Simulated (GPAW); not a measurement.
Two runs on SrGaGeH (P3m1).

```
Sr Ga Ge H
1.0
     4.25020    0.00000    0.00000
    -2.12510    3.68078    0.00000
     0.00000    0.00000    5.02070
Sr Ga Ge H
1 1 1 1
Direct
  0.33333 0.66667 0.00000
  0.00000 0.00000 0.55670
  0.66667 0.33333 0.43520
  0.00000 0.00000 0.90670
```

The cell and positions come from the Crystallography Open Database and are kept as given unless a step says otherwise.

The first (GPAW, G0W0 on LDA, PAW, 3×3×2 mesh, 122 bands, screening to 78 eV, Godby-Needs plasmon pole) moved the gap on the mesh from 0.22 eV to 1.29 eV.

Question: What gap does the second give (GPAW, one-shot HSE06 on LDA, PAW, 3×3×2 mesh, static)?

1.17 eV, that is −0.12 eV from the first. A hybrid holds a fixed share of exchange, and no screening is computed.

The 3×3×2 mesh is coarse for this cell, which bears on the long-range parts of exchange and screening.

Measured cost of this study's runs, whether or not they are used above (GPAW, SrGaGeH, 4 atoms, cutoff 600 eV), all on 4 MPI ranks of Arm Neoverse V1, shared host:

| run | level | k-mesh | bands | screening cutoff | frequencies | wall time |
| --- | --- | --- | --- | --- | --- | --- |
| SCF | LDA | 6×6×6 | – | – | – | 9.8 s |
| states at fixed density | LDA | 3×3×2 | 274 | – | – | 39 s |
| G0W0 | LDA | 3×3×2 | 122 | 78 eV | plasmon pole | 15 s |
| hybrid levels | HSE06 on LDA | 3×3×2 | – | – | – | 3.2 s |

Each time is that of one step. Some steps read the files of earlier runs, which need not all be listed here.

[Paths, hosts, dates, memory and timing lines, banners, echoed tables and standing remarks are left out of the program output.]

[Logs are printed without paths, hosts, clocks, repeated set-up lines and the standing remarks that a program may print on its own settings, such as how far it seeks lower states.]

[Runs of the session that timed out or met a known fault of the program may be left out.]

[Hosts, paths, dates, database ids (printed as entryN), source tags and the programs' standing remarks are cut or masked in the printed files.]
